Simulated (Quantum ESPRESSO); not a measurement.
# How biaxial strain moves the moments of VClO

Aim: follow moments and order energies of VClO with biaxial strain.

Calculated with Quantum ESPRESSO 7.5; PBE with U = 3.2 eV on V d (ortho-atomic projectors); plane waves with GBRV 1.5 PBE potentials, no spin-orbit coupling.

## 1. Set-up

The structure is orthorhombic, space group Pmmn (No. 59). Conventional cell: a = 3.300 Å, b = 3.780 Å, c = 7.910 Å, α = 90.00°, β = 90.00°, γ = 90.00°. Nearest to V lie 4 O at 1.97 to 2.08 Å and 2 Cl at 2.36 Å. Nearest to Cl lie 2 V at 2.36 Å. Nearest to O lie 4 V at 1.97 to 2.08 Å. Farther neighbours and most contacts between anions are not listed.

The cell comes from the Crystallography Open Database.

## 2. Biaxial 0.96, ferro ++

Lengths in the Cartesian xy plane scale by the factor; z is kept. Atoms keep their fractional places. Seeded atoms are those given a starting moment.

File pw.in:

```
&CONTROL
  calculation = 'scf'
  prefix = 'pwscf'
  outdir = './tmp'
  pseudo_dir = './pseudo'
  disk_io = 'nowf'
  tprnfor = .true.
  tstress = .true.
/
&SYSTEM
  ibrav = 0
  celldm(1) = 8
  nat = 6
  ntyp = 3
  ecutwfc = 40
  ecutrho = 280
  nbnd = 38
  occupations = 'smearing'
  smearing = 'fd'
  degauss = 0.00367493
  nspin = 2
  starting_magnetization(1) = 0.1538
  starting_magnetization(2) = 0
  starting_magnetization(3) = 0
/
&ELECTRONS
  conv_thr = 1.2d-08
  electron_maxstep = 150
  mixing_beta = 0.3
/
ATOMIC_SPECIES
V      50.9415 v_pbe_v1.4.uspp.F.UPF
Cl     35.4500 cl_pbe_v1.4.uspp.F.UPF
O      15.9990 o_pbe_v1.2.uspp.F.UPF
CELL_PARAMETERS alat
   0.7483315453518    0.0000000000000    0.0000000000000
   0.0000000000000    0.8571797701302    0.0000000000000
   0.0000000000000    0.0000000000000    1.8684667057237
ATOMIC_POSITIONS crystal
V       0.0000000000    0.5000000000    0.1148000000
V       0.5000000000    0.0000000000    0.8852000000
Cl      0.5000000000    0.5000000000    0.3279000000
Cl      0.0000000000    0.0000000000    0.6721000000
O       0.5000000000    0.5000000000    0.9542000000
O       0.0000000000    0.0000000000    0.0458000000
K_POINTS automatic
6 6 6 0 0 0
HUBBARD {ortho-atomic}
U V-3d 3.2000
```

Command:

```bash
$ OMP_NUM_THREADS=1 mpirun -n 2 pw.x -nk 2 -in pw.in > pw.out
```

Output:

```text
Program PWSCF v.7.5 starts

     Message from routine setup:
     using ibrav=0 with symmetry is DISCOURAGED, use correct ibrav instead

     K-points division:     npool     =       2
     Subspace diagonalization in iterative solution of the eigenvalue problem:

     bravais-lattice index     =            0
     lattice parameter (alat)  =       8.0000  a.u.
     unit-cell volume          =     613.6508 (a.u.)^3
     number of atoms/cell      =            6
     number of atomic types    =            3
     number of electrons       =        52.00
     number of Kohn-Sham states=           38
     kinetic-energy cutoff     =      40.0000  Ry
     charge density cutoff     =     280.0000  Ry
     scf convergence threshold =      1.2E-08
     mixing beta               =       0.3000
     number of iterations used =            8  plain     mixing
     Exchange-correlation= SLA  PW   PBE  PBE
                           (   1   4   3   4   0   0   0)
     Hubbard projectors: ortho-atomic
     Hubbard parameters of DFT+U (Dudarev formulation) in eV:
     U(V-3d) =  3.2000

     Internal variables: lda_plus_u =T, lda_plus_u_kind = 0

     Internal variables: orbital_resolved =F, hub_pot_fix =F, apply_U = F

     celldm(1)=   8.000000  celldm(2)=   0.000000  celldm(3)=   0.000000
     celldm(4)=   0.000000  celldm(5)=   0.000000  celldm(6)=   0.000000

     crystal axes: (cart. coord. in units of alat)
               a(1) = (   0.748332   0.000000   0.000000 )
               a(2) = (   0.000000   0.857180   0.000000 )
               a(3) = (   0.000000   0.000000   1.868467 )

     reciprocal axes: (cart. coord. in units 2 pi/alat)
               b(1) = (  1.336306  0.000000  0.000000 )
               b(2) = (  0.000000  1.166616  0.000000 )
               b(3) = (  0.000000  0.000000  0.535198 )

     PseudoPot. # 1 for V  read from file:
     v_pbe_v1.4.uspp.F.UPF
     Pseudo is Ultrasoft + core correction, Zval = 13.0

     PseudoPot. # 2 for Cl read from file:
     cl_pbe_v1.4.uspp.F.UPF
     Pseudo is Ultrasoft + core correction, Zval =  7.0

     PseudoPot. # 3 for O  read from file:
     o_pbe_v1.2.uspp.F.UPF
     Pseudo is Ultrasoft + core correction, Zval =  6.0

     atomic species   valence    mass     pseudopotential
     V                13.00    50.94150     V ( 1.00)
     Cl                7.00    35.45000     Cl( 1.00)
     O                 6.00    15.99900     O ( 1.00)

     Starting magnetic structure
     atomic species   magnetization
     V               0.154
     Cl              0.000
     O               0.000

      8 Sym. Ops., with inversion, found ( 4 have fractional translation)

   Cartesian axes

     site n.     atom                  positions (alat units)
         1        V      tau(   1) = (   0.0000000   0.4285899   0.2145000  )
         2        V      tau(   2) = (   0.3741658   0.0000000   1.6539667  )
         3        Cl     tau(   3) = (   0.3741658   0.4285899   0.6126702  )
         4        Cl     tau(   4) = (   0.0000000   0.0000000   1.2557965  )
         5        O      tau(   5) = (   0.3741658   0.4285899   1.7828909  )
         6        O      tau(   6) = (   0.0000000   0.0000000   0.0855758  )

     number of k points=    64  Fermi-Dirac smearing, width (Ry)=  0.0037
                       cart. coord. in units 2pi/alat
        k(    1) = (   0.0000000   0.0000000   0.0000000), wk =   0.0046296
        k(    2) = (   0.0000000   0.0000000   0.0891997), wk =   0.0092593
        k(    3) = (   0.0000000   0.0000000   0.1783994), wk =   0.0092593
        k(    4) = (   0.0000000   0.0000000  -0.2675991), wk =   0.0046296
        k(    5) = (   0.0000000   0.1944361   0.0000000), wk =   0.0092593
        [... 59 further k-points ...]

     Dense  grid:    48493 G-vectors     FFT dimensions: (  32,  40,  80)

     Smooth grid:    20991 G-vectors     FFT dimensions: (  30,  30,  64)

     Check: negative core charge=   -0.000002
     Generating pointlists ...
     new r_m :   0.1846 (alat units)  1.4770 (a.u.) for type    1
     new r_m :   0.2254 (alat units)  1.8031 (a.u.) for type    2
     new r_m :   0.1846 (alat units)  1.4770 (a.u.) for type    3

     Initial potential from superposition of free atoms

     starting charge      51.9975, renormalised to      52.0000

     negative rho (up, down):  1.571E-02 1.555E-02

     STARTING HUBBARD OCCUPATIONS:

     =================== HUBBARD OCCUPATIONS ===================
     ------------------------ ATOM    1 ------------------------
     Tr[ns(  1)] (up, down, total) =   3.00000  0.00000  3.00000
     Atomic magnetic moment for atom   1 =   3.00000
     [... lines left out ...]
     ------------------------ ATOM    2 ------------------------
     Tr[ns(  2)] (up, down, total) =   3.00000  0.00000  3.00000
     Atomic magnetic moment for atom   2 =   3.00000
     [... lines left out ...]
     Number of occupied Hubbard levels =    6.0000

     Atomic wfc used for Hubbard projectors are orthogonalized

     Starting wfcs are   36 randomized atomic wfcs +    2 random wfcs

     Self-consistent Calculation

     iteration #  1     ecut=    40.00 Ry     beta= 0.30
     Davidson diagonalization with overlap
     ethr =  1.00E-02,  avg # of iterations =  5.2

     =================== HUBBARD OCCUPATIONS ===================
     ------------------------ ATOM    1 ------------------------
     Tr[ns(  1)] (up, down, total) =   2.64183  0.48885  3.13068
     Atomic magnetic moment for atom   1 =   2.15297
     [... lines left out ...]
     ------------------------ ATOM    2 ------------------------
     Tr[ns(  2)] (up, down, total) =   2.64183  0.48885  3.13068
     Atomic magnetic moment for atom   2 =   2.15297
     [... lines left out ...]
     Number of occupied Hubbard levels =    6.2614

     negative rho (up, down):  1.544E-02 1.627E-02

     total energy              =    -421.15644160 Ry
     estimated scf accuracy    <       1.23147074 Ry

     total magnetization       =     4.00 Bohr mag/cell
     absolute magnetization    =     4.55 Bohr mag/cell

     iteration #  2     ecut=    40.00 Ry     beta= 0.30
     Davidson diagonalization with overlap
     ethr =  2.37E-03,  avg # of iterations =  2.2

     negative rho (up, down):  1.524E-02 1.675E-02

     total energy              =    -421.43489741 Ry
     estimated scf accuracy    <       0.11938511 Ry

     total magnetization       =     4.00 Bohr mag/cell
     absolute magnetization    =     4.41 Bohr mag/cell

     [... further iterations left out ...]

     iteration # 13     ecut=    40.00 Ry     beta= 0.30
     Davidson diagonalization with overlap
     ethr =  1.58E-10,  avg # of iterations =  2.0

     negative rho (up, down):  1.428E-02 1.834E-02

     total energy              =    -421.49807973 Ry
     estimated scf accuracy    <       0.00000002 Ry

     total magnetization       =     4.00 Bohr mag/cell
     absolute magnetization    =     4.12 Bohr mag/cell

     iteration # 14     ecut=    40.00 Ry     beta= 0.30
     Davidson diagonalization with overlap
     ethr =  3.71E-11,  avg # of iterations =  2.0

     negative rho (up, down):  1.428E-02 1.834E-02

     Magnetic moment per site  (integrated on atomic sphere of radius R)
     atom   1 (R=0.185)  charge=  9.5608  magn=  1.4714
     atom   2 (R=0.185)  charge=  9.5608  magn=  1.4714
     atom   3 (R=0.225)  charge=  5.0654  magn= -0.0020
     atom   4 (R=0.225)  charge=  5.0654  magn= -0.0020
     atom   5 (R=0.185)  charge=  5.3796  magn=  0.0001
     atom   6 (R=0.185)  charge=  5.3796  magn=  0.0001

     End of self-consistent calculation

     =================== HUBBARD OCCUPATIONS ===================
     ------------------------ ATOM    1 ------------------------
     Tr[ns(  1)] (up, down, total) =   2.68194  0.70693  3.38887
     Atomic magnetic moment for atom   1 =   1.97500
     [... lines left out ...]
     ------------------------ ATOM    2 ------------------------
     Tr[ns(  2)] (up, down, total) =   2.68194  0.70693  3.38887
     Atomic magnetic moment for atom   2 =   1.97500
     [... lines left out ...]
     Number of occupied Hubbard levels =    6.7777

     Number of k-points >= 100: set verbosity='high' to print the bands.

     the Fermi energy is     8.4760 ev

!    total energy              =    -421.49807977 Ry
     estimated scf accuracy    <          2.0E-09 Ry
     smearing contrib. (-TS)   =      -0.00000002 Ry
     internal energy E=F+TS    =    -421.49807975 Ry

     The total energy is F=E-TS. E is the sum of the following terms:
     one-electron contribution =    -387.19082665 Ry
     hartree contribution      =     214.02989165 Ry
     xc contribution           =     -73.33242252 Ry
     ewald contribution        =    -175.27149476 Ry
     Hubbard energy            =       0.26677252 Ry

     total magnetization       =     4.00 Bohr mag/cell
     absolute magnetization    =     4.12 Bohr mag/cell

     convergence has been achieved in  14 iterations

     negative rho (up, down):  1.428E-02 1.834E-02

     Forces acting on atoms (cartesian axes, Ry/au):

     atom    1 type  1   force =     0.00000000    0.00000000    0.03964705
     atom    2 type  1   force =     0.00000000    0.00000000   -0.03964705
     atom    3 type  2   force =     0.00000000    0.00000000    0.03603863
     atom    4 type  2   force =     0.00000000    0.00000000   -0.03603863
     atom    5 type  3   force =     0.00000000    0.00000000   -0.00463600
     atom    6 type  3   force =     0.00000000    0.00000000    0.00463600

     Total force =     0.076055     Total SCF correction =     0.000057

     Computing stress (Cartesian axis) and pressure

     negative rho (up, down):  1.428E-02 1.834E-02
          total   stress  (Ry/bohr**3)                   (kbar)     P=      186.27
   0.00132962   0.00000000   0.00000000          195.59        0.00        0.00
   0.00000000   0.00149783   0.00000000            0.00      220.34        0.00
   0.00000000   0.00000000   0.00097130            0.00        0.00      142.88

=------------------------------------------------------------------------------=
   JOB DONE.
=------------------------------------------------------------------------------=
```

It took 99 s on 2 MPI ranks of Intel Xeon 6975P-C (Granite Rapids), shared host; peak memory 0.52 GiB.

Spin moment in the atom's sphere by atom:

```
atom  spin moment in the atom's sphere (μB)
  V1                                   1.47
  V2                                   1.47
 Cl3                                   0.00
 Cl4                                   0.00
  O5                                   0.00
  O6                                   0.00
```

Numbers from this step:

| Property | Result |
| --- | --- |
| smearing term TS | 2.35e-7 eV |
| pressure | 18.63 GPa |
| magnetization | 4 μB |
| absolute magnetization | 4.122 μB |
| final state | ferromagnetic |

## 3. Biaxial 0.96, antiferro +-

pw.in: that of step 2 with these lines changed.

```diff
@@ -13,6 +13,6 @@
   nat = 6
-  ntyp = 3
+  ntyp = 4
   ecutwfc = 40
   ecutrho = 280
-  nbnd = 38
+  nbnd = 36
   occupations = 'smearing'
@@ -22,4 +22,5 @@
   starting_magnetization(1) = 0.1538
-  starting_magnetization(2) = 0
+  starting_magnetization(2) = -0.1538
   starting_magnetization(3) = 0
+  starting_magnetization(4) = 0
 /
@@ -31,3 +32,4 @@
 ATOMIC_SPECIES
-V      50.9415 v_pbe_v1.4.uspp.F.UPF
+V1     50.9415 v_pbe_v1.4.uspp.F.UPF
+V2     50.9415 v_pbe_v1.4.uspp.F.UPF
 Cl     35.4500 cl_pbe_v1.4.uspp.F.UPF
@@ -39,4 +41,4 @@
 ATOMIC_POSITIONS crystal
-V       0.0000000000    0.5000000000    0.1148000000
-V       0.5000000000    0.0000000000    0.8852000000
+V1      0.0000000000    0.5000000000    0.1148000000
+V2      0.5000000000    0.0000000000    0.8852000000
 Cl      0.5000000000    0.5000000000    0.3279000000
@@ -48,2 +50,3 @@
 HUBBARD {ortho-atomic}
-U V-3d 3.2000
+U V1-3d 3.2000
+U V2-3d 3.2000
```

Output:

```text
     [... lines left out ...]
Program PWSCF v.7.5 starts
     [... lines left out ...]
     number of atoms/cell      =            6
     [... lines left out ...]
     number of electrons       =        52.00
     number of Kohn-Sham states=           36
     kinetic-energy cutoff     =      40.0000  Ry
     charge density cutoff     =     280.0000  Ry
     scf convergence threshold =      1.2E-08
     [... lines left out ...]
      4 Sym. Ops. (no inversion) found
     [... lines left out ...]
     number of k points=    64  Fermi-Dirac smearing, width (Ry)=  0.0037
     [... lines left out ...]
     iteration # 14     ecut=    40.00 Ry     beta= 0.30
     [... lines left out ...]
     Magnetic moment per site  (integrated on atomic sphere of radius R)
     atom   1 (R=0.185)  charge=  9.5591  magn=  1.4427
     atom   2 (R=0.185)  charge=  9.5591  magn= -1.4427
     atom   3 (R=0.225)  charge=  5.0653  magn= -0.0035
     atom   4 (R=0.225)  charge=  5.0652  magn=  0.0035
     atom   5 (R=0.185)  charge=  5.3817  magn=  0.0068
     atom   6 (R=0.185)  charge=  5.3817  magn= -0.0068
     [... lines left out ...]
     Tr[ns(  1)] (up, down, total) =   2.66090  0.72417  3.38507
     [... lines left out ...]
     Tr[ns(  2)] (up, down, total) =   0.72417  2.66090  3.38507
     [... lines left out ...]
     the Fermi energy is     8.5282 ev
!    total energy              =    -421.49550131 Ry
     estimated scf accuracy    <          4.4E-09 Ry
     smearing contrib. (-TS)   =      -0.00000001 Ry
     [... lines left out ...]
     total magnetization       =    -0.00 Bohr mag/cell
     absolute magnetization    =     4.06 Bohr mag/cell
     convergence has been achieved in  14 iterations
     [... lines left out ...]
     Total force =     0.072716     Total SCF correction =     0.000139
     [... lines left out ...]
          total   stress  (Ry/bohr**3)                   (kbar)     P=      187.05
     [... lines left out ...]
```

It took 93 s on 2 MPI ranks; peak memory 0.57 GiB; 3.1 min of CPU time.

Spin moment in the atom's sphere by atom:

```
atom  spin moment in the atom's sphere (μB)
  V1                                   1.44
  V2                                  -1.44
 Cl3                                   0.00
 Cl4                                   0.00
  O5                                   0.01
  O6                                  -0.01
```

Numbers from this step:

```
smearing term TS       : 1.73e-7 eV
pressure               : 18.71 GPa
magnetization          : 0 μB
absolute magnetization : 4.061 μB
final state            : antiferromagnetic
```

## 4. Biaxial 0.96, no spin polarisation

pw.in: that of step 3 with these lines changed.

```diff
@@ -13,3 +13,3 @@
   nat = 6
-  ntyp = 4
+  ntyp = 3
   ecutwfc = 40
@@ -20,7 +20,2 @@
   degauss = 0.00367493
-  nspin = 2
-  starting_magnetization(1) = 0.1538
-  starting_magnetization(2) = -0.1538
-  starting_magnetization(3) = 0
-  starting_magnetization(4) = 0
 /
@@ -32,4 +27,3 @@
 ATOMIC_SPECIES
-V1     50.9415 v_pbe_v1.4.uspp.F.UPF
-V2     50.9415 v_pbe_v1.4.uspp.F.UPF
+V      50.9415 v_pbe_v1.4.uspp.F.UPF
 Cl     35.4500 cl_pbe_v1.4.uspp.F.UPF
@@ -41,4 +35,4 @@
 ATOMIC_POSITIONS crystal
-V1      0.0000000000    0.5000000000    0.1148000000
-V2      0.5000000000    0.0000000000    0.8852000000
+V       0.0000000000    0.5000000000    0.1148000000
+V       0.5000000000    0.0000000000    0.8852000000
 Cl      0.5000000000    0.5000000000    0.3279000000
@@ -50,3 +44,2 @@
 HUBBARD {ortho-atomic}
-U V1-3d 3.2000
-U V2-3d 3.2000
+U V-3d 3.2000
```

Output:

```text
     [... lines left out ...]
Program PWSCF v.7.5 starts
     [... lines left out ...]
     number of atoms/cell      =            6
     [... lines left out ...]
     number of electrons       =        52.00
     number of Kohn-Sham states=           36
     kinetic-energy cutoff     =      40.0000  Ry
     charge density cutoff     =     280.0000  Ry
     scf convergence threshold =      1.2E-08
     [... lines left out ...]
      8 Sym. Ops., with inversion, found ( 4 have fractional translation)
     [... lines left out ...]
     number of k points=    64  Fermi-Dirac smearing, width (Ry)=  0.0037
     [... lines left out ...]
     iteration # 83     ecut=    40.00 Ry     beta= 0.30
     [... lines left out ...]
[key lines of the parts left out:]
total energy              =    -421.22096292 Ry
```

Elapsed: 3.5 min, on 2 MPI ranks; peak memory 0.43 GiB.

Residual by cycle:

cycle, log10 residual and a bar from the least value:
```
        1        1.3 ##############################
        8       -1.2 ##########
       16       -1.3 ##########
       23       -2.4 #
       30       -2.5 
       38       -2.4 #
       45       -2.5 
       53       -2.4 #
       60       -2.1 ###
       67       -1.8 #####
       75       -2.5 
       82       -1.7 ######
```

The run was cut off at its time limit.

After 82 cycles the residual stands at 0.020.

(Part 1 of 2 ends here.)

[Logs and program files are shortened in this print: banners, set-up blocks, solver, clock and traceback lines can be left out without a mark of their own.]

[Logs are printed without paths, hosts, clocks, repeated set-up lines and the standing remarks that a program may print on its own settings, such as how far it seeks lower states.]

[Hosts, paths, dates, database ids (printed as entryN), source tags and the programs' standing remarks are cut or masked in the printed files.]

[Where a cell is said to come from a database of computed structures, the database is the Materials Project.]
